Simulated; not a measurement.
# Inequivalent k-points of a 6×6×4 mesh for tetragonal BiOCl

## Problem

Bismuth oxychloride, BiOCl, is a layered crystal with space group P4/nmm and six atoms in its cell. A plane-wave calculation of its ground state solves one eigenvalue problem for each k-point that symmetry doesn't relate to another, so the number of such points largely sets the computing time. The crystal is non-magnetic, and the mesh is centred on Γ:

$$\mathbf k=\frac{m_1}{n_1}\mathbf b_1+\frac{m_2}{n_2}\mathbf b_2+\frac{m_3}{n_3}\mathbf b_3,\qquad m_i=0,\dots,n_i-1 .$$

| quantity | symbol | value | unit | origin |
| --- | --- | --- | --- | --- |
| divisions along reciprocal vector 1 | $n_1$ | 6 | – | setting of the run |
| divisions along reciprocal vector 2 | $n_2$ | 6 | – | setting of the run |
| divisions along reciprocal vector 3 | $n_3$ | 4 | – | setting of the run |
| order of the point group | $∣P∣$ | 16 | – | from the space group |
| order of the group acting on k (point group with k → −k added) | $∣G∣$ | 16 | – | from the space group |
| mesh points with k ≡ −k | $F(I)$ | 8 | – | 2 for each even division and 1 for each odd one, multiplied |

1. Which operations on $\mathbf k$ leave the band energies unchanged, and does time reversal add any to those of the crystal?
2. Estimate the number of inequivalent points by a simple division. On which side of the true number must the estimate lie?
3. Find the exact number from the mesh points that each operation leaves in place.
4. How many points would remain if time reversal were the only symmetry?

## Symmetry of the band energies

A space-group operation commutes with the Hamiltonian and carries a Bloch state at $\mathbf k$ into one at $R\mathbf k$, where $R$ is its point part. A fractional translation shifts the state in space but leaves its wave vector unchanged, so glide planes and screw axes count as plain mirrors and rotations. Time reversal carries $\mathbf k$ into $-\mathbf k$. Hence

$$E_n(R\mathbf k)=E_n(\mathbf k),\qquad E_n(-\mathbf k)=E_n(\mathbf k).$$

Both relations survive the strong spin–orbit coupling of bismuth. The group $G$ that acts on $\mathbf k$ is the point group with inversion added. Here the crystal already has an inversion centre, so time reversal adds nothing and $|G|=|P|=16$.

In terms of the integers $m_i$, the 16 operations are all the sign changes of $m_1$, $m_2$ and $m_3$, each with or without an exchange of $m_1$ and $m_2$. They map the mesh onto itself because $n_1=n_2$ and the mesh contains Γ.

## The estimate by division

The full mesh has

$$N=n_1n_2n_3=6\times6\times4=144$$

points. A point in general position has $|G|$ distinct images, and no point has more. Division therefore gives a lower bound:

$$\frac{N}{|G|}=\frac{144}{16}=9.00 .$$

## Counting fixed points

Points on axes and mirror planes have fewer images. So do points on zone faces that an operation shifts by a reciprocal-lattice vector, since such a shift leads back to the same point.

For any point, the number of distinct images times the number of operations that leave it in place equals $|G|$. If the operations that leave a point in place are counted for all points of one set of images, the total is therefore $|G|$. Summed over the mesh, the same count is $\sum_R F(R)$, where $F(R)$ is the number of mesh points with $R\mathbf k=\mathbf k$ modulo a reciprocal-lattice vector. This gives Burnside's lemma:

$$N_{irr}=\frac{1}{|G|}\sum_R F(R).$$

Three rules give every $F(R)$ on this mesh:

- An index that is left alone may take all its values. An index whose sign is reversed may take only two, zero and $n_i/2$.
- An exchange of $m_1$ and $m_2$ with equal signs requires $m_2=m_1$ or $m_2=-m_1$, which leaves 6 pairs.
- An exchange with opposite signs, as in a fourfold rotation, requires $m_1=m_2$ and $2m_1=0$ modulo 6, which leaves 2 pairs.

The mirror normal to the fourfold axis, for example, reverses only $m_3$ and fixes $6\times6\times2=72$ points. A fourfold rotation fixes $2\times4=8$.

operations of G on this mesh, gathered by kind and by the number of mesh points that each leaves in place (from the rotation matrices in the basis of the cell: F counts the solutions of (Rᵀ − 1)k = integer vector on the mesh):

| kind of operation | number of operations | fixed points F of each | product |
| --- | --- | --- | --- |
| identity | 1 | 144 | 144 |
| mirror | 1 | 72 | 72 |
| mirror | 2 | 48 | 96 |
| mirror | 2 | 24 | 48 |
| twofold rotation | 2 | 24 | 48 |
| twofold rotation | 1 | 16 | 16 |
| twofold rotation | 2 | 12 | 24 |
| fourfold rotation | 2 | 8 | 16 |
| inversion | 1 | 8 | 8 |
| fourfold rotoinversion | 2 | 4 | 8 |

The last column adds up to $\sum_R F(R)=480$, so that

$$N_{irr}=\frac{480}{16}=30 .$$

The mesh has 30 inequivalent k-points. They can also be listed directly: the triples with $0\le m_2\le m_1\le3$ and $0\le m_3\le2$ contain one member of each set.

## Why division falls short

The saving against the full mesh, and its share of the ideal factor $|G|$, are

$$\frac{N}{N_{irr}}=\frac{144}{30}=4.80,\qquad \eta=\frac{4.80}{16}=0.30 .$$

The list of triples shows the reason. A general point needs $m_1$ and $m_2$ different in size and neither equal to 0 or 3, and it needs $m_3$ to be neither 0 nor 2. Only the triple $(2,1,1)$ qualifies, so just one of the 30 sets has its full 16 members.

Mirrors supply about two thirds of the excess of the sum over the identity term. The share of points lying on a mirror plane falls inversely with the number of divisions across it, so division becomes a good estimate only for dense meshes.

## Time reversal alone

With only the identity and $\mathbf k\to-\mathbf k$, the lemma gives

$$N_{TR}=\frac{N+F(I)}{2}=\frac{144+8}{2}=76 .$$

| step | symbol | value | unit |
| --- | --- | --- | --- |
| points in the mesh | $N$ | 144 | – |
| rough estimate | $N/∣G∣$ | 9.00 | – |
| sum of the products | $\sum_R F(R)$ | 480 | – |
| irreducible k-points | $N_{irr}$ | 30 | – |
| saving against the full mesh | $N/N_{irr}$ | 4.80 | – |
| share of the ideal saving that is reached | $\eta$ | 0.30 | – |
| count with time reversal alone | $N_{TR}$ | 76 | – |

## Comparison with the program's reduction

| quantity | this estimate | held against | unit | estimate less reference |
| --- | --- | --- | --- | --- |
| irreducible k-points, against the number that the program reduced the mesh to | 30 | 30 (a) | – | 0 |
| rough estimate, against the same number | 9.00 | 30 (a) | – | −21.0 (−70 %) |

(a) Full calculation: unnamed code, DFT, r2SCAN, plane waves, PAW; PAW set soft_1.

The reference is the number of points to which the unnamed program reduced this mesh in a density-functional run. The run used the measured geometry, and its starting structure came from the Crystallography Open Database. The functional has no part in the count.

The exact count must agree to the last point, and it does. This shows that the program used the full group of 16 operations on $\mathbf k$: with any smaller group, the set of $(2,1,1)$ would split and the number would rise. It doesn't show that the program found the inversion centre, because time reversal would supply $\mathbf k\to-\mathbf k$ in any case. The rough estimate is 70 % too low, entirely because it treats every point as general.

## Use in planning a calculation

The time for a ground-state run is close to proportional to $N_{irr}$. A time budget can usually bear an error of some tens of per cent, but the rough division would make the run more than three times as long as planned. As a check on symmetry detection, the count can bear no error at all: a larger number in the output points to lost symmetry, for instance through rounded atomic coordinates.

Changes to the crystal must be budgeted separately. A shear, or a stretch along one in-plane axis, lowers the group, whereas a stretch along the fourfold axis does not. An atom displaced in a general direction within this cell can raise the count to 76, and the cost to about two and a half times that of the undistorted crystal. The full 144 points are needed only if no remaining symmetry links any two of them, which requires time reversal to be broken as well, as by a magnetic field or magnetic order.

The count measures cost and says nothing about whether the mesh is dense enough. Convergence has to be tested separately with finer meshes. Band edges need their own check: in the full calculation the lowest conduction state lies on a point of this mesh, but the highest valence state lies between mesh points.

Run time: 8.1 s on 1 × NVIDIA H100 80GB HBM3 (shared by up to 3 runs) with 4 threads of AMD EPYC 7R13 (Zen 3), shared host (SCF and bands, r2SCAN, BiClO, 6 atoms, k-mesh 6×6×4, cutoff 500 eV).
